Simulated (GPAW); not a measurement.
Entries from a set of simulations; values are calculated unless marked as measured.

## Optical response of RbBr

Symmetry: Fm-3m, No. 225, cubic system. Conventional cell: a = 6.854 Å, b = 6.854 Å, c = 6.854 Å, α = 90.00°, β = 90.00°, γ = 90.00°. Rb has 6 Br at 3.43 Å nearest. Br has 6 Rb at 3.43 Å nearest. Farther neighbours and most contacts between anions are not listed.

```
method                                                                                           : DFT, RPBE, plane-wave PAW (GPAW data sets), scalar-relativistic, RPA, optical limit (and 2 further levels or steps)
program                                                                                          : GPAW 26.7.0
settings of one run                                                                              : response mesh 12×12×12, line width 0.1 eV, local field cutoff 50 eV, cutoff 500 eV, RPA kernel
cost                                                                                             : 3 runs, 2.3 min in all on 1 thread of Arm Neoverse V2, shared host (the runs of this entry)
notes                                                                                            : The database entry behind the starting cell differs from later determinations by our own check (about 0.5 % short). Excitons and phonon-assisted transitions are missing; RPBE gaps are as a rule too small, which pulls the onset down and ε∞ up. Distinct maxima of Im ε, read by a parabola through the highest points, lie at 7.58 eV (2.9), 10.08 eV (2.6) and 12.71 eV (0.81).
electronic dielectric constant ε∞, mean over x, y and z (by symmetry where fewer were run) (RPA) : 2.27
main peak of Im epsilon, first axis                                                              : 7.58 eV
centre of weight of the strongest loss peak in the window, first axis                            : 11.7 eV
```

At this level (RPBE, RPA) RbBr has ε∞ = 2.27 and n = 1.51 at 1550 nm, and Im ε peaks at 7.6 eV. On the mesh the gap is 4.71 eV and the least direct gap 4.71 eV.

[Machine, clock and banner lines and Python warnings are left out of the logs.]

[Logs are printed without paths, hosts, clocks, repeated set-up lines and the standing remarks that a program may print on its own settings, such as how far it seeks lower states.]

[Hosts, paths, dates, database ids (printed as entryN), source tags and the programs' standing remarks are cut or masked in the printed files.]
